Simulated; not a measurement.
## The vacancy V_O (site 1) in ZrO2 (P2_1/c) at charge +2

One charge state (+2) of a vacancy in ZrO2 (P2_1/c), run in a cell of 96 host atoms with 1 O taken out.

Program: an electronic-structure code. Level of theory: plane-wave PAW DFT, r2SCAN; relaxation and single points of a defect supercell at fixed charge in a uniform background. Results are calculated unless marked as measured.

### Step 1. The starting structure

The cell holds 95 atoms: 32 Zr and 63 O. Its edges and angles: a = 10.304 Å, b = 10.454 Å, c = 10.658 Å, α = 90.0°, β = 99.4°, γ = 90.0°. It derives from ZrO2 (space group P2_1/c). Nearest the centre at fractional (0.465, 0.417, 0.578): Zr14 at 2.05 Å, Zr87 at 2.07 Å, Zr1 at 2.16 Å, O10 at 2.55 Å, O76 at 2.58 Å, O11 at 2.80 Å, O23 at 2.80 Å, O65 at 2.85 Å. The cell carries charge +2.

Known beforehand: the electronic dielectric constant, principal values (4.99, 5.46, 5.48), and the static one, principal values (17.55, 22.75, 24.92), computed on the host (DFPT, PBEsol, on the r2SCAN cell), and a cell off the functional's own equilibrium shifts the ionic part.

The cell's shortest repeat is 10.3 Å.

### Step 2. Relaxing the atoms, r2SCAN

Each atom starts 0.05 Å or so off its site in a random direction. Forces are taken at one point at (¼, ¼, ¼). The cell holds 2 electrons fewer than the neutral one, with a uniform background that keeps it neutral on the whole.

Contents of qp2.relax/input.yaml:

```yaml
crystal:
  lattice:
    - [5.15224356, 0.0, 0.00176417]
    - [0.0, 5.22701853, 0.0]
    - [-0.87177064, 0.0, 5.25741753]
  atoms:
    - { symbol: Zr, position: [0.7238563, 0.95788826, 0.79024022] }
    - { symbol: Zr, position: [0.7238563, 0.54211174, 0.29024022] }
    - { symbol: Zr, position: [0.2761437, 0.45788826, 0.70975978] }
    - { symbol: Zr, position: [0.2761437, 0.04211174, 0.20975978] }
    - { symbol: O, position: [0.06920479, 0.16631108, 0.84402479] }
    - { symbol: O, position: [0.06920479, 0.33368892, 0.34402479] }
    - { symbol: O, position: [0.55039684, 0.25737204, 0.0220931] }
    - { symbol: O, position: [0.44960316, 0.75737204, 0.4779069] }
    - { symbol: O, position: [0.55039684, 0.24262796, 0.5220931] }
    - { symbol: O, position: [0.44960316, 0.74262796, 0.9779069] }
    - { symbol: O, position: [0.93079521, 0.66631108, 0.65597521] }
    - { symbol: O, position: [0.93079521, 0.83368892, 0.15597521] }
  supercell: [2, 2, 2]
  defects: [{ vacancy: 23 }]
total_charge: 2
basis:
  ecutwfc: 500
  xc_grid: 2
hamiltonian:
  xc: r2scan
  pseudopotentials: { kind: paw, paw: { folder: soft_1 } }
kpoints:
  mp_grid: { grid: [1, 1, 1], shift: [0.25, 0.25, 0.25] }
scf:
  occupations: { method: fixed }
  max_iter: 60
output:
  forces: true
  charged_corrections:
    epsilon: [[5.41, 0.0, 0.17], [0.0, 5.46, 0.0], [0.17, 0.0, 5.06]]
    static_epsilon: [[24.57, 0.0, 1.56], [0.0, 22.75, 0.0], [1.56, 0.0, 17.9]]
relax:
  f_tol: 0.02
  max_steps: 80
  random_displacement: { amplitude: 0.05, seed: 5258 }
checkpoint:
  write: "../qp2.relax.run"
  compress: false
  write_wavefunctions: true
  write_every: 100000
```

Launch:

```console
> dft run input.yaml --threads 8 --pin off --max-ram 15073MiB --backend cpu --events-out ev --progress --plain --runs-dir out
```

Numbers of over 12 decimals in the logs are rounded to 6 here.

The log of the run:

```text
[... repeated set-up lines and file paths are left out, and long positions are rounded to six places ...]
Engine: dft, aarch64-unknown-linux-gnu
Pseudopotentials: kind: paw
Pseudopotential: Zr, paw, valence charge 12, recommended cutoff 500 eV (meta_gga), soft_1/Zr.paw
Pseudopotential: O, paw, valence charge 6, recommended cutoff 500 eV (meta_gga), soft_1/O.paw
Functional definition: r2SCAN
  parameter k0 = 0.174
  parameter k1 = 0.065
  parameter a1 = 4.9479
  exchange = r2scan_x(k0 = k0, k1 = k1, a1 = a1)
  correlation = r2scan_c
Crystal: 95 atoms, lattice volume = 1132.759 Å³
Basis set: ecut = 500 eV, 28759 PW (Γ), exchange–correlation on 160×160×160 points (8 copies of the dense FFT grid, shifted against one another)
Bands: 475, of which v1, the nominal top of the filled ones, is band 380 counted from 1 (379 counted from 0)
Symmetry: 1 space group operations
k-points: 1
Non-local potential: Zr, projectors of the file, l = 0: 3, l = 1: 2, l = 2: 2, l = 3: 1
Non-local potential: O, projectors of the file, l = 0: 2, l = 1: 2, l = 2: 1
PAW form: soft (Blöchl's): semilocal exchange-correlation on the pseudo side does not see the compensation charge
PAW frozen core: Zr, regenerated for the run's functional (the file was generated under x = pbe(κ = 0.804, μ = 0.219515), c = pbe(β = 0.066725))
PAW frozen core: O, regenerated for the run's functional (the file was generated under x = pbe(κ = 0.804, μ = 0.219515), c = pbe(β = 0.066725))
PAW one-centre angular grid: Zr, 590 points (default); XC on 160 Gauss nodes
PAW one-centre angular grid: O, 302 points (default); XC on 160 Gauss nodes
Initial density: superposition of atomic densities (chi_scale 0.1, normalization cell, long waves kept (reshape's long-wave potential 0.26 eV rms))
Initial wavefunctions: pseudopotential atomic-orbital guess
Functional: x = r2scan, c = r2scan; τ floored in thin density (d = 2e-4 eV/Å³)
SCF iter   1: F=—  HF=-170272.258837 eV  |F-HF|=—  |Δ(HF+E_count)|=         —  Δρ=6.50e-2  dr2=5.08e1  dr2_τ=8.68e0  ethr=3.10e-3  ⟨swp⟩=5.0  Hψ=1298  notcnv=0  defer=93
preconditioner: auto → Resta (q_TF=auto, 2.553 Å⁻¹)  ε∞=3.7  [insulator: Δε(μ)=2.194 eV  Ē_g=17.812 eV  n_scr=316 (ndim 8)  ℏωp=29.1 eV  f_vac=0.000  ε∞_Penn≈3.7]
SCF iter   2: F=—  HF=-170271.216741 eV  |F-HF|=—  |Δ(HF+E_count)|=    1.04e0  Δρ=3.68e-2  dr2=1.11e1  dr2_τ=1.57e0  ethr=3.10e-3  ⟨swp⟩=3.0  Hψ=765  notcnv=0  defer=90
SCF iter   3: F=—  HF=-170273.729279 eV  |F-HF|=—  |Δ(HF+E_count)|=    2.51e0  Δρ=1.49e-2  dr2=3.18e0  dr2_τ=2.35e-1  ethr=1.45e-3  ⟨swp⟩=3.0  Hψ=580  notcnv=0  defer=92
SCF iter   4: F=—  HF=-170273.648840 eV  |F-HF|=—  |Δ(HF+E_count)|=   8.04e-2  Δρ=3.57e-3  dr2=1.13e-1  dr2_τ=1.05e-2  ethr=4.18e-4  ⟨swp⟩=3.0  Hψ=763  notcnv=0  defer=93
SCF iter   5: F=—  HF=-170273.686221 eV  |F-HF|=—  |Δ(HF+E_count)|=   3.74e-2  Δρ=2.28e-3  dr2=5.24e-2  dr2_τ=5.94e-3  ethr=1.48e-5  ⟨swp⟩=3.0  Hψ=737  notcnv=0  defer=93
SCF iter   6: F=—  HF=-170273.679330 eV  |F-HF|=—  |Δ(HF+E_count)|=   6.89e-3  Δρ=4.55e-4  dr2=2.15e-3  dr2_τ=2.28e-4  ethr=6.89e-6  ⟨swp⟩=2.0  Hψ=639  notcnv=0  defer=93
SCF iter   7: F=—  HF=-170273.677865 eV  |F-HF|=—  |Δ(HF+E_count)|=   1.46e-3  Δρ=1.68e-4  dr2=3.05e-4  dr2_τ=3.25e-5  ethr=2.84e-7  ⟨swp⟩=2.0  Hψ=825  notcnv=0  defer=93
SCF iter   8: F=—  HF=-170273.677869 eV  |F-HF|=—  |Δ(HF+E_count)|=   3.30e-6  Δρ=7.07e-5  dr2=5.16e-5  dr2_τ=5.46e-6  ethr=4.01e-8  ⟨swp⟩=2.0  Hψ=634  notcnv=0  defer=93
SCF iter   9: F=-170273.677869 eV  HF=-170273.677869 eV  |F-HF|=7.95e-8  |Δ(HF+E_count)|=   8.45e-7  Δρ=1.86e-5  dr2=3.37e-6  dr2_τ=5.04e-7  ethr=1.32e-9  ⟨swp⟩=4.0  Hψ=1488  notcnv=0
SCF 1 converged in 9 iterations: F = -170273.677869 eV  dr2 = 3.37e-6
  greatest PAW one-centre occupation: 1.005 electrons in one spin orbital (limit 2), on the Zr atom at site 15 (counted from 0), in its partial waves of l = 0
relax step   1: F+E_penalty+E_count = -170273.67786941 eV  Δ(F+E_penalty+E_count) = +0.000e0 eV  max|allowed force component| = 4.572e0 eV/Å  Δτ_max = 0.0000 Å  (9 SCF iters, dr2 threshold 1.00e-5 eV, accepted)
[... the SCF cycles and remarks between the steps are left out from here to the last step ...]
relax step   2: F+E_penalty+E_count = -170277.27568167 eV  Δ(F+E_penalty+E_count) = -3.598e0 eV  max|allowed force component| = 1.223e0 eV/Å  Δτ_max = 0.1948 Å  (6 SCF iters, dr2 threshold 1.00e-4 eV, accepted)
relax step   3: F+E_penalty+E_count = -170278.21965120 eV  Δ(F+E_penalty+E_count) = -9.440e-1 eV  max|allowed force component| = 1.886e-1 eV/Å  Δτ_max = 0.2000 Å  (7 SCF iters, dr2 threshold 9.35e-5 eV, accepted)
relax step   4: F+E_penalty+E_count = -170278.25263531 eV  Δ(F+E_penalty+E_count) = -3.298e-2 eV  max|allowed force component| = 1.949e-2 eV/Å  Δτ_max = 0.0247 Å  (6 SCF iters, dr2 threshold 2.22e-6 eV, accepted)
iter 1 solved again at ethr=2.48e-10 eV; its pass at ethr=3.10e-3 eV (dr2=1.88e-6 eV) is discarded
SCF iter   1: F=—  HF=-170278.252635 eV  |F-HF|=—  |Δ(HF+E_count)|=         —  Δρ=1.47e-5  dr2=1.88e-6  dr2_τ=1.48e-7  ethr=2.48e-10  ⟨swp⟩=1.0  Hψ=1155  notcnv=0  defer=91
SCF iter   2: F=—  HF=-170278.252635 eV  |F-HF|=—  |Δ(HF+E_count)|=   2.58e-7  Δρ=7.50e-6  dr2=5.88e-7  dr2_τ=4.67e-8  ethr=2.48e-10  ⟨swp⟩=2.0  Hψ=573  notcnv=0  defer=91
SCF iter   3: F=—  HF=-170278.252636 eV  |F-HF|=—  |Δ(HF+E_count)|=   2.78e-7  Δρ=3.97e-6  dr2=1.95e-7  dr2_τ=1.62e-8  ethr=7.74e-11  ⟨swp⟩=2.0  Hψ=604  notcnv=0  defer=91
SCF iter   4: F=-170278.252636 eV  HF=-170278.252636 eV  |F-HF|=2.62e-10  |Δ(HF+E_count)|=   6.73e-8  Δρ=6.03e-7  dr2=5.66e-9  dr2_τ=4.15e-10  ethr=1.32e-11  ⟨swp⟩=4.0  Hψ=1354  notcnv=0
SCF 5 converged in 4 iterations: F = -170278.252636 eV  dr2 = 5.66e-9
relax step   5: F+E_penalty+E_count = -170278.25263580 eV  Δ(F+E_penalty+E_count) = -4.867e-7 eV  max|allowed force component| = 1.949e-2 eV/Å  Δτ_max = 0.0000 Å  (4 SCF iters, accepted)
NSCF: frozen V_eff on 1 k-points
the band table was solved once a step of the walk had ended and its energy, with any forces and stress, was formed, with the checks that follow a solve (1999 applications of the Hamiltonian). They found nothing against the state; [...]
iter 1 solved again at ethr=1.00e-12 eV; its pass at ethr=3.10e-3 eV (dr2=5.67e-9 eV) is discarded
SCF iter   1: F=—  HF=-170278.252636 eV  |F-HF|=—  |Δ(HF+E_count)|=         —  Δρ=6.03e-7  dr2=5.67e-9  dr2_τ=4.16e-10  ethr=1.00e-12  ⟨swp⟩=2.0  Hψ=1700  notcnv=0
SCF iter   2: F=-170278.252636 eV  HF=-170278.252636 eV  |F-HF|=3.49e-10  |Δ(HF+E_count)|=  6.11e-10  Δρ=3.50e-7  dr2=2.48e-9  dr2_τ=5.31e-11  ethr=1.00e-12  ⟨swp⟩=2.0  Hψ=858  notcnv=0
SCF 6 converged in 2 iterations: F = -170278.252636 eV  dr2 = 2.48e-9
NSCF: frozen V_eff on 1 k-points
the band table was solved once a step of the walk had ended and its energy, with any forces and stress, was formed, with the checks that follow a solve (1345 applications of the Hamiltonian). They found nothing against the state; [...]
SCF converged after 2 iterations
Free energy (F): -170278.252636 eV
Harris-Foulkes:  -170278.252636 eV  (|F-HF|=3.49e-10)
Internal energy: -170278.252636 eV  (E = F + TS)
E sigma→0 (E₀):  -170278.252636 eV
Fermi energy:    9.880061 eV
--- Per-component energies (eV) ---
  E_band       = -3729.881051
  E_kinetic    = 20828.935526
  E_local      = -40302.864789  (includes V_loc(G=0)·N_el)
  E_nonlocal   = 5539.250814
  E_hartree    = 14125.938948
  E_xc         = -9294.557629
  E_vxc        = -12982.304611  (∫ρ·V_xc dr)
  E_paw        = -105749.564225  (= ΣΔE_a)
  E_vpaw       = -5858.249112  (= ΣTr[D̂ρ^β])
  E_aug_tail   = 0.016715  (compensation charges beyond the density's cutoff)
  E_vtau       = 793.455743  (kinetic-family band-sum trace: ∫τ·v_τ [+ j·A + Jᵃ·Aᵃ] dr)
  E_ewald      = -55418.123967
  E_core_change = -7.284029  (= ΣΔE_core)
  E_smearing   = -0.000000  (= −TS)
  E_closure    = -0.000000  (closes the sum)
  E_deformation_potential = 40.086596  (in the stress; not in F)
  Σ components = -170278.252636   (vs F -170278.252636, Δ=0.00e0)
--- Forces (eV/Å), atoms counted from 1 ---
  atom   1  Zr    -0.00579358    -0.00852545    -0.00855131
  atom   2  Zr    -0.00245281    -0.00734635    -0.00058705
  [... 7 atoms left out ...]
  atom  10  O      0.00590131    -0.00593693    -0.00391328
  atom  11  O      0.00417093     0.00087848     0.00623498
  [... 2 atoms left out ...]
  atom  14  Zr     0.00429180     0.00214045    -0.00924680
  [... 8 atoms left out ...]
  atom  23  O      0.00730016     0.00399287     0.01248182
  [... 41 atoms left out ...]
  atom  65  O     -0.00143377    -0.00513110     0.00011077
  [... 1 atom left out ...]
  atom  67  O      0.00460822    -0.00004612     0.00133933
  [... 8 atoms left out ...]
  atom  76  O     -0.00043150    -0.00017595     0.00821851
  [... 10 atoms left out ...]
  atom  87  Zr     0.00909049    -0.00912233    -0.00197002
  [... 1 atom left out ...]
  atom  89  O     -0.00825119     0.00504252     0.00385388
  [... 6 atoms left out ...]
  max |Σ_I F_I| component: 2.81e-4 eV/Å
--- Charged-cell corrections in eV (Makov–Payne, q = +2.000 e, ε = [[24.570, 0.000, 1.560], [0.000, 22.750, 0.000], [1.560, 0.000, 17.900]]) ---
  F (periodic)     = -170278.252636  (uncorrected; the corrections below are reported, never added to it)
  E_corr1          = +0.361692  (monopole, q²α_M/2ε̄L, of the cell on which ε is isotropic)
  F Makov-Payne    = -170277.890944  (F + E_corr1; no measured alignment; for a localised charge, not one spread in a band: unchecked)
  no potential alignment in this run, which stands beside a crystal: run the host's input off dft write-host-input, and read the two finished runs by dft place-levels (neither reads a slab, a wire or a sheet, whose cell leaves a vacuum)
--- Band table (eV) ---
  k-point 0: bands = ["-39.2368", "-39.1864", "-39.1764", "-39.1595", [... 467 left out ...] "17.2908", "17.3278", "17.3528", "17.3980"]
--- Relaxed structure (5 steps of the walk, 5 accepted, 0 SCFs on fresh bases) ---
  F+E_penalty+E_count = -170278.25263580 eV   max|allowed force component| = 1.949e-2 eV/Å
  atoms:
    - { symbol: Zr, position: [0.356024, 0.488303, 0.381916] }
    - { symbol: Zr, position: [0.360589, 0.269096, 0.145154] }
    [... 7 atoms left out ...]
    - { symbol: O, position: [0.260142, 0.373720, 0.500424] }
    - { symbol: O, position: [0.465587, 0.336876, 0.332350] }
    [... 2 atoms left out ...]
    - { symbol: Zr, position: [0.351327, 0.255154, 0.654624] }
    [... 8 atoms left out ...]
    - { symbol: O, position: [0.470321, 0.351215, 0.806346] }
    [... 41 atoms left out ...]
    - { symbol: O, position: [0.533031, 0.176799, 0.662835] }
    [... 1 atom left out ...]
    - { symbol: O, position: [0.725740, 0.382739, 0.737330] }
    [... 8 atoms left out ...]
    - { symbol: O, position: [0.533729, 0.575059, 0.437221] }
    [... 10 atoms left out ...]
    - { symbol: Zr, position: [0.658618, 0.529572, 0.609289] }
    [... 1 atom left out ...]
    - { symbol: O, position: [0.531923, 0.652197, 0.677112] }
    [... 6 atoms left out ...]
```

Elapsed: 3.2 min, on 8 threads of Arm Neoverse V1, shared host; peak memory 4.2 GiB.

Step by step:

```
step  energy less that of the first step (eV)  largest force component (eV/Å)
   1                                   0.0000                          4.5723
   2                                  -3.5978                          1.2233
   3                                  -4.5418                          0.1886
   4                                  -4.5748                          0.0195
   5                                  -4.5748                          0.0195
```

The atoms that moved most (Å, from the sites as typed, ahead of the random displacement, the mean shift of all atoms taken out):

```
atom      dx      dy      dz  length
 O10   0.346   0.027   0.121   0.368
 O23   0.091   0.191  -0.228   0.311
Zr87   0.206   0.091   0.046   0.230
Zr14  -0.124  -0.164   0.100   0.228
 O76  -0.033  -0.082   0.160   0.183
 Zr1  -0.036   0.100  -0.139   0.175
 O89  -0.034  -0.151   0.053   0.164
 O77  -0.069  -0.099   0.094   0.153
```

The largest force component ends at 0.0195 eV/Å, within the tolerance of 0.02 eV/Å. The energy fell by 4.57 eV, counted from the randomly displaced start.

The atoms nearest to the centre after the run:

```
atom  distance (Å)
 O10         2.188
Zr14         2.285
Zr87         2.291
 Zr1         2.330
 O76         2.414
 O23         2.521
 O65         2.719
 O89         2.721
 O11         2.749
```

[end of part 1 of 2]

[Logs are printed without paths, hosts, clocks, repeated set-up lines and the standing remarks that a program may print on its own settings, such as how far it seeks lower states.]

[Hosts, paths, dates, database ids (printed as entryN), source tags and the programs' standing remarks are cut or masked in the printed files.]

[A defect's name tells the site on which it was built; relaxed atoms can leave that site.]

[For some hosts the program warned that the k-mesh of the response run may be too coarse for force constants and the static dielectric constant; such warnings are not shown here.]
